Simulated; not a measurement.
# The vacancy V_F in ZnF2 (P4_2/mnm) at charge −1, part 2 of 2

One charge state (−1) of a vacancy in ZnF2 (P4_2/mnm), run in a cell of 72 host atoms with 1 F taken out.

Plane-wave PAW DFT, PBEsol; relaxation and single points of a defect supercell at fixed charge in a uniform background.

So far: The starting structure; Relaxing the atoms, PBEsol.

## Step 3: Single point

Level of this step: plane-wave PAW DFT, PBEsol; single point of a charged defect supercell on the structure relaxed with PBEsol.

Defect states can disperse in a cell of this size, so the energy is taken again at a 2×2×2 shifted mesh, on the relaxed structure. This run also reports how far each state near the gap is spread.

The sampling is now a 2×2×2 shifted mesh.

Contents of qm1.point/input.yaml:

```yaml
crystal:
  checkpoint: "../qm1.relax.run"
  host: checkpoint
total_charge: -1
basis:
  ecutwfc: 420
  xc_grid: 2
hamiltonian:
  xc: pbesol
kpoints:
  mp_grid: { grid: [2, 2, 2], shift: [0.5, 0.5, 0.5] }
scf:
  occupations: { method: fermi_dirac, width: 0.01 }
  max_iter: 80
output:
  forces: true
  eigenvalues: true
  charged_corrections:
    epsilon: [2.57, 2.57, 2.68]
    static_epsilon: [8.79, 8.79, 6.75]
    defect_position: [0.401918, 0.598082, 0.5]
  eigenstates: { localisation: true }
  populations: true
  band_densities: [{ bands: [v1, v1] }, { bands: [c1, c1] }]
  write_density: true
  write_potential: true
  volumetric_format: npy
  elf: true
checkpoint:
  read: "../qm1.relax.run"
  write: "../qm1.point.run"
  compress: false
  write_wavefunctions: false
  write_every: 100000
```

Command:

```console
$ dft run input.yaml --threads 4 --pin off --max-ram 7536MiB --backend cpu --events-out ev --progress --plain --runs-dir out
```

Numbers of over 12 decimals in the logs are rounded to 6 here.

The program printed:

```text
[...]
crystal.checkpoint: the structure is that of <dir>, a `relax` run, at its step 9: its result, under pbesol at a charge of -1 e; 71 atoms read, 0 with a starting moment; crystal.structure_sha256 for this input is
[...]
Crystal: 71 atoms, lattice volume = 835.407 Å³
Basis set: ecut = 420 eV, 16327 PW (Γ), exchange–correlation on 128×128×128 points (8 copies of the dense FFT grid, shifted against one another)
Bands: 380, of which v1, the nominal top of the filled ones, is band 309 counted from 1 (308 counted from 0)
Symmetry: 1 space group operations
[...]
k-points: 4 of 8 (time reversal used)
[...]
Stability of the state it starts from, as read at its close in the unpolarized treatment: not read negative (Ritz values of 1 − χ₀K, real part plus size of imaginary part, from 0.99 to 1.0, by its mixing steps under no symmetry)
[...]
iter 1 solved again at ethr=6.83e-8 eV; its pass at ethr=3.10e-3 eV (dr2=4.22e-4 eV) is discarded
[...]
SCF iter   5: F=-116385.081179 eV  HF=-116385.081179 eV  |F-HF|=4.42e-8  |Δ(HF+E_count)|=   2.56e-8  Δρ=2.29e-6  dr2=4.23e-8  ethr=1.62e-11  ⟨swp⟩=8.5  Hψ=9369  notcnv=0
SCF 1 converged in 5 iterations: F = -116385.081179 eV  dr2 = 4.23e-8
[...]
SCF converged after 5 iterations
Free energy (F): -116385.081179 eV
[...]
Internal energy: -116385.081179 eV  (E = F + TS)
E sigma→0 (E₀):  -116385.081179 eV
Fermi energy:    6.485472 eV
[...]
--- Forces (eV/Å), atoms counted from 1 ---
  atom   1  Zn    -0.00376413     0.00165214     0.00310878
  atom   2  Zn     0.00296686     0.00242395     0.00294616
  [... 6 atoms left out ...]
  atom   9  F     -0.00355124    -0.00390421    -0.00266214
  [... 5 atoms left out ...]
  atom  15  F     -0.00740032    -0.00584561    -0.00422565
  [... 9 atoms left out ...]
  atom  25  Zn     0.00344499    -0.00263495    -0.00064438
  [... 1 atom left out ...]
  atom  27  F      0.00729453     0.00102058    -0.00795061
  atom  28  F      0.00301060    -0.00918374    -0.00358380
  [... 3 atoms left out ...]
  atom  32  F      0.00892512    -0.00592571     0.00507249
  [... 1 atom left out ...]
  atom  34  F      0.00251676    -0.00155262     0.00434404
  [... 12 atoms left out ...]
  atom  47  F      0.00329345    -0.00493379    -0.00290604
  [... 13 atoms left out ...]
  atom  61  Zn    -0.00614690     0.00733993     0.01494288
  [... 5 atoms left out ...]
  atom  67  Zn    -0.00248984     0.00048466    -0.01254700
  [... 4 atoms left out ...]
  max |Σ_I F_I| component: 1.73e-5 eV/Å
[...]
F Makov-Payne    = n/a  (the rows are of the electrons' constant alone; dft place-levels tells what screens the charge)
[...]
--- Band table (eV) ---
[...]
[... further k-points left out ...]
--- Löwdin populations: 71 sites ---
  site symbol       q [e]
     0     Zn     10.4662
     1     Zn     10.4667
  [... 6 atoms left out ...]
     8      F      7.7108
  [... 5 atoms left out ...]
    14      F      7.7108
  [... 9 atoms left out ...]
    24     Zn     10.9954
  [... 1 atom left out ...]
    26      F      7.7150
    27      F      7.7150
  [... 3 atoms left out ...]
    31      F      7.7150
  [... 1 atom left out ...]
    33      F      7.7150
  [... 12 atoms left out ...]
    46      F      7.7174
  [... 13 atoms left out ...]
    60     Zn     10.7375
  [... 5 atoms left out ...]
    66     Zn     10.7413
  [... 4 atoms left out ...]
  spilling = 0.005465 (of n_electrons = 618.000000)
--- Band densities, each state counted as filled ---
  window                                       electrons  max residual (eV)  cut levels
  bands: [v1, v1]                               2.000000            9.0e-10           0
  bands: [c1, c1]                               2.000000             7.4e-5           0
```

Wall time 2 min (4 threads of Arm Neoverse V1, shared host); peak memory 5.1 GiB.

Reading the cycles: dr2 is the Hartree energy of the density residual (eV), the measure of convergence; HF is the Harris–Foulkes estimate of the energy, which meets the free energy F at convergence.

Under PBEsol at a 2×2×2 shifted mesh the largest force component on this structure is 0.02 eV/Å.

States next to the filling edge at the first k-point, on the run's own zero (eigenstates.tsv). The participation number counts the atoms that a state is spread over, of 71; bands count from 0.

```csv
spin,band,energy (eV),occupation,participation,largest share on,share
both,303,3.302,2.00,34.6,Zn7,0.07
both,304,3.330,2.00,32.8,F29,0.10
both,305,3.357,2.00,51.4,Zn42,0.05
both,306,3.376,2.00,17.5,F29,0.15
both,307,3.438,2.00,25.5,F29,0.10
both,308,5.209,2.00,8.0,Zn25,0.25
both,309,7.773,0.00,66.4,Zn2,0.02
both,310,8.691,0.00,46.5,Zn61,0.05
both,311,8.743,0.00,45.2,Zn67,0.06
both,312,9.253,0.00,48.3,Zn2,0.05
both,313,9.546,0.00,32.2,Zn61,0.09
```

Under PBEsol at the first k-point of a 2×2×2 shifted mesh, the highest filled state is spread over 8 of 71 atoms, and the lowest empty one, 2.56 eV above it, is spread over 66 of 71 atoms.

Valence electrons by atom (Löwdin), nearest atoms first, with the excess over far atoms of the same element, which can also hold differences between inequivalent host sites (the log counts sites from 0):

```csv
atom,distance from the centre (Å),electrons,excess
Zn25,1.13,10.995,0.528
Zn67,1.71,10.741,0.274
Zn61,1.72,10.737,0.270
F47,2.65,7.717,0.010
F34,2.79,7.715,0.008
F27,2.79,7.715,0.008
F28,2.79,7.715,0.008
F32,2.79,7.715,0.008
```

Smooth density of the highest filled band in the ab plane at fractional z = 0.500, through the centre, with atoms of Zn and F within 0.45 Å of it.

Ten steps, logarithmic in the rise over the least value, from '_' (0.00 Å⁻³) to '@' (0.31 Å⁻³), each cell a mean:
```
____________________________________________________
____..________________________..::__________________
____....____________________::==..__________________
______________________________....__________________
________________..::::::..__________________________
______________..--==++==--::..______________________
____________..==++******++--::..____________________
__________..--++**++####**++--::____________________
__________::++**++**##%%##**==::..____________..____
__________::++**####%%%%##**++--..__________..::::__
__________::==++####%%####**==::____________________
__________..--==++**####**++--______________________
____________..--==++++++++::--++--__________________
____::--..____..::------::..##@@**....______________
__..::::..______........__..**##%%++--..____________
______________________________==**++::....__________
______________________________::--::::::::..________
______________________________......--++==__________
__________________________________..::==--..________
________________________________________..__________
____________________::..____________________________
____________________::..____________________________
____________________....____________________________
____________________________________________________
```
Columns run along a (9.4 Å), rows up along b (9.4 Å). Atoms in or near the plane, at fractional coordinates: Zn at (0.25, 0.25), F at (0.40, 0.10), F at (0.10, 0.40), Zn at (0.32, 0.68), F at (0.09, 0.91), Zn at (0.75, 0.25), F at (0.90, 0.10), F at (0.60, 0.40), Zn at (0.75, 0.75), F at (0.90, 0.60), F at (0.60, 0.90).

Smooth density of the lowest empty band in the ab plane at fractional z = 0.500, through the centre, with atoms of Zn and F within 0.45 Å of it.

Values in units of 1e-2 Å⁻³, 13 rows by 16 columns, each cell a mean:
```
 0.3  1.9  0.1  0.1  0.1  0.1  0.1  0.2  0.1  1.0  0.4  0.1  0.1  0.1  0.2  0.1
 0.2  0.8  0.1  0.1  0.1  0.1  0.1  0.1  0.1  0.8  0.4  0.2  0.4  0.3  0.2  0.1
 0.0  0.1  0.1  0.2  0.2  0.2  0.1  0.1  0.0  0.1  0.2  0.3  0.2  0.5  0.3  0.1
 0.1  0.1  0.1  0.2  0.3  0.3  0.4  0.3  0.1  0.1  0.3  0.2  0.0  0.4  0.2  0.1
 0.1  0.1  0.1  0.2  0.3  0.4  0.8  0.6  0.2  0.1  0.2  0.3  0.3  0.1  0.7  0.2
 0.1  0.1  0.1  0.1  0.3  0.7  0.9  0.7  0.3  0.1  0.1  0.1  0.1  0.1  1.3  0.3
 0.1  0.1  0.0  0.0  0.1  0.2  0.4  0.4  0.2  0.1  0.0  0.0  0.1  0.1  0.1  0.2
 0.1  1.8  0.2  0.1  0.1  0.1  0.1  0.1  0.1  1.3  0.9  0.1  0.2  0.2  0.2  0.2
 0.0  0.4  0.2  0.3  0.3  0.2  0.1  0.1  0.0  0.5  0.4  0.3  0.4  0.4  0.2  0.1
 0.1  0.1  0.4  0.1 -0.1  0.4  0.2  0.1  0.1  0.1  0.3  0.2  0.0  0.5  0.2  0.1
 0.1  0.2  0.4  0.4  0.3  0.3  0.1  0.0  0.1  0.2  0.3  0.4  0.5  0.3  0.2  0.0
 0.1  0.2  0.2  0.3  0.2  0.2  1.5  0.5  0.1  0.2  0.2  0.3  0.2  0.2  1.8  0.2
 0.1  0.1  0.1  0.1  0.1  0.0  0.3  0.1  0.2  0.1  0.1  0.1  0.1  0.0  0.2  0.1
```
Columns run along a (9.4 Å), rows up along b (9.4 Å). Atoms in or near the plane, at fractional coordinates: Zn at (0.25, 0.25), F at (0.40, 0.10), F at (0.10, 0.40), Zn at (0.32, 0.68), F at (0.09, 0.91), Zn at (0.75, 0.25), F at (0.90, 0.10), F at (0.60, 0.40), Zn at (0.75, 0.75), F at (0.90, 0.60), F at (0.60, 0.90).

Valence density in the ab plane at fractional z = 0.500, through the centre, with atoms of Zn and F within 0.45 Å of it. It is the smooth field of the valence electrons, not physical close to the nuclei.

Ten steps, logarithmic in the rise over the least value, from '_' (0 e/Å³) to '@' (31 e/Å³), each cell a mean:
```
..--==--..________________..::----::________________
::**##**--________________..++##**==..______________
::++##**--________________::++####==..______________
..--==--..________________..--====::........________
____..________________________......--++++::________
______________::::::..____________::**@@%%==..______
____________::**##**::____________..++%%##--..______
____________::##@@%%--..____________::----::::--::..
____________::==**++::..________________..::==****--
..____________..::::....__________________::**####==
__________________........________________..==++++::
____..__________________........____________..::::..
..::----..________________..::----..________________
::++##**--..______________..==##**==..______________
::++####==..______________::++####==..______________
..--++==::......__________..--====::..::..__________
__........--++==::__________......::==**++::________
________::**@@%%==..______________::**@@%%==..______
________::++%%##--..______________::++%%##--....____
________..::----::::::::..________..::--::::::--::..
____________....::==**++--______________..::++****::
________________::**####==..______________--**##**--
________________..==++++::________________..==++==::
__......__________..::::..____....__________........
```
Columns run along a (9.4 Å), rows up along b (9.4 Å). Atoms in or near the plane, at fractional coordinates: Zn at (0.25, 0.25), F at (0.40, 0.10), F at (0.10, 0.40), Zn at (0.32, 0.68), F at (0.09, 0.91), Zn at (0.75, 0.25), F at (0.90, 0.10), F at (0.60, 0.40), Zn at (0.75, 0.75), F at (0.90, 0.60), F at (0.60, 0.90).

## Step 4: A variation

The first relaxation is repeated from another random start, with a change in its input.

Contents of qm1.try0/input.yaml:

```yaml
crystal:
  lattice:
    - [9.43438626, 0.0, 0.0]
    - [0.0, 9.43438626, 0.0]
    - [0.0, 0.0, 9.38579051]
  atoms:
    - { symbol: Zn, position: [0.25, 0.25, 0.16666667] }
    - { symbol: Zn, position: [0.0, 0.0, 0.0] }
[... 6 atom lines left out ...]
    - { symbol: F, position: [0.34808194, 0.34808194, 0.33333333] }
[... 5 atom lines left out ...]
    - { symbol: F, position: [0.34808194, 0.34808194, 0.66666667] }
[... 9 atom lines left out ...]
    - { symbol: Zn, position: [0.25, 0.75, 0.5] }
[... 1 atom line left out ...]
    - { symbol: F, position: [0.34808194, 0.84808194, 0.33333333] }
    - { symbol: F, position: [0.15191806, 0.65191806, 0.33333333] }
[... 3 atom lines left out ...]
    - { symbol: F, position: [0.34808194, 0.84808194, 0.66666667] }
[... 1 atom line left out ...]
    - { symbol: F, position: [0.15191806, 0.65191806, 0.66666667] }
[... 12 atom lines left out ...]
    - { symbol: F, position: [0.59808194, 0.40191806, 0.5] }
[... 13 atom lines left out ...]
    - { symbol: Zn, position: [0.5, 0.5, 0.33333333] }
[... 2 atom lines left out ...]
    - { symbol: F, position: [0.65191806, 0.65191806, 0.33333333] }
[... 2 atom lines left out ...]
    - { symbol: Zn, position: [0.5, 0.5, 0.66666667] }
[... 2 atom lines left out ...]
    - { symbol: F, position: [0.65191806, 0.65191806, 0.66666667] }
    - { symbol: F, position: [0.59808194, 0.90191806, 0.83333333] }
  host:
    repeats: [2, 2, 3]
    atoms:
      - { symbol: Zn, position: [0.5, 0.5, 0.5] }
      - { symbol: Zn, position: [0.0, 0.0, 0.0] }
      - { symbol: F, position: [0.69616388, 0.69616388, 0.0] }
      - { symbol: F, position: [0.80383612, 0.19616388, 0.5] }
      - { symbol: F, position: [0.30383612, 0.30383612, 0.0] }
      - { symbol: F, position: [0.19616388, 0.80383612, 0.5] }
total_charge: -1
basis:
  ecutwfc: 420
  xc_grid: 2
hamiltonian:
  xc: pbesol
kpoints:
  mp_grid: { grid: [1, 1, 1], shift: [0.25, 0.25, 0.25] }
scf:
  occupations: { method: fixed }
  max_iter: 80
output:
  forces: true
  charged_corrections:
    epsilon: [2.57, 2.57, 2.68]
    static_epsilon: [8.79, 8.79, 6.75]
    defect_position: [0.401918, 0.598082, 0.5]
relax:
  f_tol: 0.05
  max_steps: 40
  random_displacement: { amplitude: 0.05, seed: 8833 }
```

The program printed:

```text
[...]
Crystal: 71 atoms, lattice volume = 835.407 Å³
Basis set: ecut = 420 eV, 16327 PW (Γ), exchange–correlation on 128×128×128 points (8 copies of the dense FFT grid, shifted against one another)
Bands: 380, of which v1, the nominal top of the filled ones, is band 309 counted from 1 (308 counted from 0)
Symmetry: 1 space group operations
k-points: 1
[...]
SCF iter   1: F=—  HF=-116384.729705 eV  |F-HF|=—  |Δ(HF+E_count)|=         —  Δρ=2.43e-2  dr2=4.75e0  ethr=1.77e-3  ⟨swp⟩=5.0  Hψ=1232  notcnv=0  defer=69
[...]
SCF iter   8: F=-116383.416268 eV  HF=-116383.416268 eV  |F-HF|=4.03e-7  |Δ(HF+E_count)|=   2.58e-6  Δρ=2.45e-5  dr2=7.28e-6  ethr=1.01e-8  ⟨swp⟩=4.0  Hψ=1032  notcnv=0
SCF 1 converged in 8 iterations: F = -116383.416268 eV  dr2 = 7.28e-6
[...]
relax step   1: F+E_penalty+E_count = -116383.41626784 eV  Δ(F+E_penalty+E_count) = +0.000e0 eV  max|allowed force component| = 7.193e-1 eV/Å  Δτ_max = 0.0000 Å  (8 SCF iters, dr2 threshold 6.25e-5 eV, accepted)
[...]
relax step   2: F+E_penalty+E_count = -116383.77634046 eV  Δ(F+E_penalty+E_count) = -3.601e-1 eV  max|allowed force component| = 5.455e-1 eV/Å  Δτ_max = 0.0445 Å  (6 SCF iters, dr2 threshold 3.23e-5 eV, accepted)
[...]
relax step   5: F+E_penalty+E_count = -116384.88585251 eV  Δ(F+E_penalty+E_count) = -1.573e-1 eV  max|allowed force component| = 3.193e-1 eV/Å  Δτ_max = 0.1955 Å  (6 SCF iters, dr2 threshold 1.00e-4 eV, accepted)
[...]
[... 2 atoms left out ...]
  atom  28  F      0.00936604    -0.00994294     0.01064739
  [... 5 atoms left out ...]
  atom  34  F      0.00856233    -0.01335475    -0.01360681
  [... 12 atoms left out ...]
  atom  47  F      0.00029812    -0.00103079    -0.00110439
  [... 13 atoms left out ...]
  atom  61  Zn     0.00618893    -0.00718197    -0.01952709
  [... 2 atoms left out ...]
  atom  64  F     -0.01978560    -0.01086962     0.01471169
[...]
atom  67  Zn     0.02393546    -0.01550557     0.03988317
[...]
atom  70  F     -0.02635600    -0.01359616    -0.01934229
  [... 1 atom left out ...]
  max |Σ_I F_I| component: 3.45e-5 eV/Å
[...]
--- Band table (eV) ---
[...]
--- Relaxed structure (9 steps of the walk, 9 accepted, 0 SCFs on fresh bases) ---
  F+E_penalty+E_count = -116385.07677075 eV   max|allowed force component| = 4.467e-2 eV/Å
  atoms:
    - { symbol: Zn, position: [0.250203, 0.251737, 0.167160] }
    - { symbol: Zn, position: [-0.003783, 0.004326, 0.000289] }
[...]
- { symbol: F, position: [0.346358, 0.347947, 0.333953] }
[...]
- { symbol: F, position: [0.346657, 0.348388, 0.666729] }
[...]
- { symbol: Zn, position: [0.314522, 0.686316, 0.499337] }
[...]
- { symbol: F, position: [0.158340, 0.647824, 0.336862] }
[...]
- { symbol: F, position: [0.158262, 0.647705, 0.663384] }
[...]
- { symbol: F, position: [0.599761, 0.400983, 0.500503] }
    [... 13 atoms left out ...]
    - { symbol: Zn, position: [0.479776, 0.520788, 0.355693] }
    [... 2 atoms left out ...]
    - { symbol: F, position: [0.652398, 0.654399, 0.333768] }
    [... 2 atoms left out ...]
    - { symbol: Zn, position: [0.477270, 0.523198, 0.641607] }
    [... 2 atoms left out ...]
    - { symbol: F, position: [0.652403, 0.653897, 0.666528] }
    [... 1 atom left out ...]
[key lines of the parts left out:]
SCF converged after 4 iterations
Free energy (F): -116385.076771 eV
Fermi energy:    5.164087 eV
```

Run time: 2.5 min. Hardware: 4 threads; peak memory 1.9 GiB; 9.5 min of CPU time.

What was changed: loose forces. The energy moves by 3.9 meV alone, so this change doesn't matter here.

From the caveats of place-levels on the PBEsol run of this state at a 2×2×2 shifted mesh, each cut to its opening words:

- charge −1: its displacements don't fall off away from the defect: farther atoms stand 0.033 Å off the host's places

## Step 5: Results

- charge: −1
- total moment: none, the run has no spin polarisation
- energy gained in the first finished relaxation of this state as set up: 1.62 eV, from the randomly displaced start
- largest displacement from the ideal sites: 0.90 Å
- atoms nearest to the centre: Zn 1.13, Zn 1.71, Zn 1.72, F 2.65, F 2.79, F 2.79, F 2.79, F 2.79 Å
- correction by place-levels, image charge and alignment (PBEsol): 0.30 eV
- highest filled state at the first k-point: spread over 8 of 71 atoms
- lowest empty state at the first k-point: 2.56 eV above it, spread over 66 of 71 atoms

At charge −1 the cell relaxes by 1.62 eV from its start (a figure that depends in part on that start) in its first finished relaxation; after the last one (PBEsol) atoms stand up to 0.90 Å from the ideal sites; at the first k-point the highest filled state is spread over 8 of 71 atoms and the lowest empty one lies 2.56 eV above it. place-levels (PBEsol) holds charge −1 at 0 μB, and puts (0/−1) at 2.80 eV (no change of the lowest state) above the valence top, with a gap of 3.45 eV. The energy fell by 1.620 eV from the randomly displaced start; against the sites as typed, Zn25 ends farthest off, by 0.90 Å, once the mean shift is taken out. Against a neutral run at the same places, place-levels reads the difference in charge as narrow (1.43 Å where it is widest against the cell, wide from 1.63 Å); the carrier so read can be that of either run. Keep in mind: PBEsol makes the gap too small and tends to spread out bound carriers.

[Logs are printed without paths, hosts, clocks, repeated set-up lines and the standing remarks that a program may print on its own settings, such as how far it seeks lower states.]

[Hosts, paths, dates, database ids (printed as entryN), source tags and the programs' standing remarks are cut or masked in the printed files.]

[A defect's name tells the site on which it was built; relaxed atoms can leave that site.]

[For some hosts the program warned that the k-mesh of the response run may be too coarse for force constants and the static dielectric constant; such warnings are not shown here.]
